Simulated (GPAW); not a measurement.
**Near-edge structure at the Si K edge of SiS2 (I-42d)**

How does the Si K edge of SiS2 (I-42d) move when the bonds are compressed or stretched?

Calculated with GPAW 26.7.0; X-ray absorption from dipole matrix elements to empty bands, plane-wave PAW LDA.

**1. The starting structure**

Symmetry: I-42d, No. 122, tetragonal system. The conventional cell has a = 5.420 Å, b = 5.420 Å, c = 8.718 Å, α = 90.00°, β = 90.00°, γ = 90.00°. Nearest to S lie 2 Si at 2.13 Å. Si has 4 S at 2.13 Å nearest. Farther neighbours and most contacts between anions are not listed.

As a file:

```cif
data_structure
_symmetry_space_group_name_H-M 'P 1'
_symmetry_Int_Tables_number 1
_cell_length_a 5.8042
_cell_length_b 5.8042
_cell_length_c 5.8042
_cell_angle_alpha 124.333
_cell_angle_beta 124.333
_cell_angle_gamma 82.645
_cell_volume 128.05
loop_
_atom_site_label
_atom_site_type_symbol
_atom_site_fract_x
_atom_site_fract_y
_atom_site_fract_z
_atom_site_occupancy
S1 S 0.10220 0.62500 0.97720 1
S2 S 0.87500 0.89780 0.52280 1
S3 S 0.64780 0.12500 0.02280 1
S4 S 0.37500 0.35220 0.47720 1
Si5 Si 0.75000 0.25000 0.50000 1
Si6 Si 0.00000 0.00000 0.00000 1
```

**2. The field without a hole**

The ground state comes first: it tells whether the system has a gap, which decides how the excited electron is treated.

Contents of scf.py:

```python
import numpy as np
from ase import Atoms
from ase.parallel import parprint, paropen
from gpaw import GPAW, PW, FermiDirac, Mixer, MixerDif, setup_paths
from gpaw.test import gen
setup_paths.insert(0, '.')
gen('Si', name='nch1s', xcname='LDA', corehole=(1, 0, 0), write_xml=True)
from gpaw.mpi import world
world.barrier()

atoms = Atoms('S4Si2',
    cell=[[-2.71, 2.71, 4.359],
     [2.71, -2.71, 4.359],
     [2.71, 2.71, -4.359]],
    scaled_positions=[[0.1022, 0.625, 0.9772],
     [0.875, 0.8978, 0.5228],
     [0.6478, 0.125, 0.0228],
     [0.375, 0.3522, 0.4772],
     [0.75, 0.25, 0.5],
     [0, 0, 0]],
    pbc=True)
atoms.calc = calc = GPAW(legacy_gpaw=True, mode=PW(430), xc='LDA', setups={4: 'nch1s'},
    kpts={'size': (7, 7, 7), 'gamma': True}, occupations=FermiDirac(0.05),
    charge=0, mixer=Mixer(0.1, 5, 50), maxiter=150,
    convergence={'density': 0.0001}, txt='scf.txt')
energy = atoms.get_potential_energy() + calc.get_reference_energy()
ef = calc.get_fermi_level()
out = dict(energy=energy, fermi=ef, forces=atoms.get_forces().tolist())
parprint(f'all-electron energy {energy:.4f} eV, Fermi level {ef:.4f} eV')
ev = np.array([[calc.get_eigenvalues(k, s) for k in range(len(calc.get_ibz_k_points()))] for s in range(calc.get_number_of_spins())])
out['homo'], out['lumo'], out['counts'] = ev[ev < ef].max(), ev[ev > ef].min(), sorted(set((ev < ef).sum((0, 2)).tolist()))
out['filled'] = (ev[:, 0] < ef).sum(1).tolist()
import json
with paropen('out.json', 'w') as f:
    json.dump(out, f)
```

Launch:

```sh
$ OMP_NUM_THREADS=1 mpirun -n 2 gpaw python scf.py
```

Numbers of over 12 decimals in the logs are rounded to 6 here.

The program printed:

```text
Input parameters:
  convergence: {density: 0.0001}
  kpts: {gamma: True,
         size: (7, 7, 7)}
  maxiter: 150
  mixer: {backend: pulay,
          beta: 0.1,
          method: separate,
          nmaxold: 5,
          weight: 50}
  mode: {ecut: 430.0,
         name: pw}
  occupations: {fixmagmom: False,
                name: fermi-dirac,
                width: 0.05}
  setups: {4: nch1s}

Initialize ...

[... PAW data sets ...]

Reference energy: -59015.762148  # eV

Spin-paired calculation

[... convergence settings ...]
Symmetries present (total): 4
  [... symmetry matrices ...]

343 k-points: 7 x 7 x 7 Monkhorst-Pack grid
52 k-points in the irreducible part of the Brillouin zone
       k-points in crystal coordinates                weights
   0:     0.00000000    0.00000000    0.00000000          1/343
   1:     0.14285714   -0.14285714    0.00000000          4/343
   2:     0.14285714   -0.14285714    0.14285714          4/343
   3:     0.14285714    0.00000000    0.00000000          8/343
   4:     0.14285714    0.14285714   -0.14285714          2/343
   5:     0.28571429   -0.28571429   -0.14285714          4/343
   6:     0.28571429   -0.28571429    0.00000000          4/343
   7:     0.28571429   -0.28571429    0.14285714          4/343
   8:     0.28571429   -0.28571429    0.28571429          4/343
   9:     0.28571429   -0.14285714   -0.14285714          8/343
          ...
  51:     0.42857143    0.42857143    0.42857143          8/343

Wave functions: Plane wave expansion
  Cutoff energy: 430.000 eV
  Number of coefficients (min, max): 2559, 2615
  Pulay-stress correction: 0.000000 eV/Ang^3 (de/decut=0.000000)
  Using FFTW library
  Wavefunction extrapolation:
    Improved wavefunction reuse through dual PAW basis

Occupation numbers: Fermi-Dirac:
  width: 0.0500  # eV

Eigensolver
   Davidson(niter=2)

Densities:
  Coarse grid: 28*28*28 grid
  Fine grid: 56*56*56 grid
  Total Charge: 0.000000

Density mixing:
  Method: separate
  Backend: pulay
  Linear mixing parameter: 0.1
  old densities: 5
  Width of damping distribution: 1.1
  Damping of long wavelength oscillations: 50

[... Hamiltonian set-up ...]
Number of atoms: 6
Number of atomic orbitals: 24
Number of bands in calculation: 24
Number of valence electrons: 32
Bands to converge: occupied

... initialized

Initializing position-dependent things.

Density initialized from atomic densities
Creating initial wave functions:
  24 bands from LCAO basis set

               S

        S
            Si

              S

          Si
                     S

Atomic positions and initial magnetic moments

Positions:
   0 S      4.065000    1.231424   -1.089750    ( 0.0000,  0.0000,  0.0000)
   1 S      1.478576    1.355000    5.448750    ( 0.0000,  0.0000,  0.0000)
   2 S     -1.355000    1.478576    3.269250    ( 0.0000,  0.0000,  0.0000)
   3 S      1.231424    1.355000    1.089750    ( 0.0000,  0.0000,  0.0000)
   4 Si     0.000000    2.710000    2.179500    ( 0.0000,  0.0000,  0.0000)
   5 Si     0.000000    0.000000    0.000000    ( 0.0000,  0.0000,  0.0000)

Unit cell:
           periodic     x           y           z      points  spacing
  1. axis:    yes   -2.710000    2.710000    4.359000    28     0.1644
  2. axis:    yes    2.710000   -2.710000    4.359000    28     0.1644
  3. axis:    yes    2.710000    2.710000   -4.359000    28     0.1369

  Lengths:   5.804230   5.804230   5.804230
  Angles:  124.333371 124.333371  82.645144

Effective grid spacing dv^(1/3) = 0.1800

iter:   1   -34.863085
iter:   2   -34.766386   -1.31  -0.95
iter:   3   -34.380505   -1.97  -1.01
iter:   4   -34.357100   -2.34  -1.30
iter:   5   -34.349083   -2.38  -1.57
iter:   6   -34.334642   -3.31  -1.98
iter:   7   -34.330477   -3.45  -2.20
iter:   8   -34.330551c  -4.48  -2.79
iter:   9   -34.330285c  -4.89  -2.83
iter:  10   -34.330256c  -5.96  -3.29
iter:  11   -34.330256c  -7.32  -3.98
iter:  12   -34.330255c  -7.65c -4.08c

Converged after 12 iterations.

Dipole moment: (0.048408, -0.048408, 0.000000) |e|*Ang

Energy contributions relative to reference atoms: (reference = -59015.762148)

Kinetic:        +39.008754
Potential:      -36.356023
External:        +0.000000
XC:             -37.043683
Entropy (-ST):   -0.000000
Local:           +0.060696
SIC:             +0.000000
--------------------------
Free energy:    -34.330255
Extrapolated:   -34.330255

Showing only first 2 kpts
 Kpt  Band  Eigenvalues  Occupancy
  0    14      2.71291    2.00000
  0    15      3.05018    2.00000
  0    16      5.95090    0.00000
  0    17      7.15824    0.00000

  1    14      2.64580    2.00000
  1    15      2.82957    2.00000
  1    16      6.25046    0.00000
  1    17      7.53315    0.00000

Fermi level: 4.27460

Gap: 2.806 eV
Transition (v -> c):
  (s=0, k=8, n=15, [0.29, -0.29, 0.29]) -> (s=0, k=0, n=16, [0.00, 0.00, 0.00])
Direct/indirect transitions are different
Direct gap: 2.901 eV
Transition at: (s=0, k=0, n=15, [0.00, 0.00, 0.00])

Forces in eV/Ang:
  0 S     0.00000    0.10329    0.00000
  1 S    -0.10329    0.00000   -0.00000
  2 S    -0.00000   -0.10329    0.00000
  3 S     0.10329   -0.00000   -0.00000
  4 Si    0.00000    0.00000    0.00000
  5 Si    0.00000    0.00000    0.00000
Scalar-relativistic atomic LDA calculation for Si (Silicon, Z=14)
Core hole in 1s state (1s occupation: 2.0)
450 radial gridpoints.
|------------------------------------------------|
|------------------------------------------------|
[... the atom generator's iteration count ...]

Energy contributions:
-------------------------
Kinetic:     +289.200818
XC:           -19.595459
Potential:   -558.407745
-------------------------
Total:       -288.802385

state      eigenvalue         ekin         rmax
-----------------------------------------------
1s^2.0 :   -65.348349    92.179850        0.073
2s^2.0 :    -5.098251    13.047377        0.456
2p^6.0 :    -3.513548    12.237934        0.387
3s^2.0 :    -0.399754     1.628943        1.773
3p^2.0 :    -0.152955     1.030438        2.146
-----------------------------------------------
(units: Bohr and Hartree)

Generating PAW setup
Kinetic energy of the core from tauc = 284.492433
Cutoffs:
rc(s)=2.000
rc(p)=2.000
rc(d)=2.000
rc(vbar)=1.800
rc(comp)=2.000
rc(nct)=2.000

Kinetic energy of the core states: 283.882055
Charge: 0.0
Core electrons: 10.0
Valence electrons: 4.0
Pseudo-core charge: 0.185992
Shape function alpha=2.500
Pseudo-electron charge 4.425116
state    eigenvalue         norm
--------------------------------
3s(2) :    -0.399754     1.114161
*s    :     0.600246
3p(2) :    -0.152955     1.005401
*p    :     0.847045
*d    :     0.000000
--------------------------------

Diagonalizing with gridspacing h=0.050

state   all-electron     PAW
-------------------------------
3s:      -0.399754    -0.399911
3p:      -0.152955    -0.153089
*d:                    0.032715
*f:                    0.069217
-------------------------------
all-electron energy -59050.0924 eV, Fermi level 4.2746 eV
```

The job ended after 33 s (2 MPI ranks of Arm Neoverse V1, shared host; peak memory 0.23 GiB).

The mesh shows a gap of 2.81 eV, so the hole is first treated in a charged cell, without the excited electron.

**3. Reference energy of the cell**

The photon energy needs a difference of total energies, so the cell and mesh of the coming hole run are first run without a hole.

This run holds the same structure in another cell (a 5.804 → 5.420 Å, b 5.804 → 5.420 Å, α 124.3 → 117.8°, β 124.3 → 62.2°, γ 82.6 → 90.0°).

Changes to scf.py since step 2:

```diff
@@ -11,10 +11,10 @@
 atoms = Atoms('S4Si2',
-    cell=[[-2.71, 2.71, 4.359],
-     [2.71, -2.71, 4.359],
-     [2.71, 2.71, -4.359]],
-    scaled_positions=[[0.1022, 0.625, 0.9772],
-     [0.875, 0.8978, 0.5228],
-     [0.6478, 0.125, 0.0228],
-     [0.375, 0.3522, 0.4772],
-     [0.75, 0.25, 0.5],
+    cell=[[0, -5.42, 0],
+     [-5.42, 0, 0],
+     [2.71, -2.71, -4.359]],
+    scaled_positions=[[0.6478, 0.375, 0.25],
+     [0.375, 0.1022, 0.75],
+     [0.1022, 0.875, 0.25],
+     [0.875, 0.6478, 0.75],
+     [0.75, 0.75, 0.5],
      [0, 0, 0]],
@@ -22,3 +22,3 @@
 atoms.calc = calc = GPAW(legacy_gpaw=True, mode=PW(430), xc='LDA', setups={4: 'nch1s'},
-    kpts={'size': (7, 7, 7), 'gamma': True}, occupations=FermiDirac(0.05),
+    kpts={'size': (4, 4, 4), 'gamma': True}, occupations=FermiDirac(0.02),
     charge=0, mixer=Mixer(0.1, 5, 50), maxiter=150,
```

The program printed:

```text
Input parameters:
  convergence: {density: 0.0001}
  kpts: {gamma: True,
         size: (4, 4, 4)}
  maxiter: 150
  mixer: {backend: pulay,
          beta: 0.1,
          method: separate,
          nmaxold: 5,
          weight: 50}
  mode: {ecut: 430.0,
         name: pw}
  occupations: {fixmagmom: False,
                name: fermi-dirac,
                width: 0.02}
  setups: {4: nch1s}

Initialize ...

[...]
<dir> UserWarning: Initial realspace grid (27,27,28) inconsistent with symmetries.
  warnings.warn(
<dir> UserWarning: Using symmetrized grid: (28,28,28).

  warnings.warn('Using symmetrized grid: ({},{},{}).\n'.format(*N_c))
<dir> UserWarning: Initial realspace grid (27,27,28) inconsistent with symmetries.
  warnings.warn(
<dir> UserWarning: Using symmetrized grid: (28,28,28).

  warnings.warn('Using symmetrized grid: ({},{},{}).\n'.format(*N_c))
all-electron energy -59050.0919 eV, Fermi level 4.2309 eV
[key lines of the parts left out:]
Converged after 12 iterations.
Dipole moment: (0.048414, 0.048414, 0.000000) |e|*Ang
Free energy:    -34.329747
Fermi level: 4.23092
```

The job ended after 11 s (2 MPI ranks; peak memory 0.2 GiB; 22 s of CPU time).

Reference energy: -59050.092 eV with the cores included.

[end of part 1 of 3]

[Banner, clock and machine lines of the logs are left out without a mark of their own.]

[Logs are printed without paths, hosts, clocks, repeated set-up lines and the standing remarks that a program may print on its own settings, such as how far it seeks lower states.]

[Hosts, paths, dates, database ids (printed as entryN), source tags and the programs' standing remarks are cut or masked in the printed files.]

[Lists of maxima count a maximum above −3 eV only where it reaches 4 % of the highest in the window and stands out from its surroundings by 2 % of it (1.5 % where it reaches 55 %); shoulders and weaker maxima are passed over, and of the rest the first, up to two pre-edge ones and the few strongest are named.]
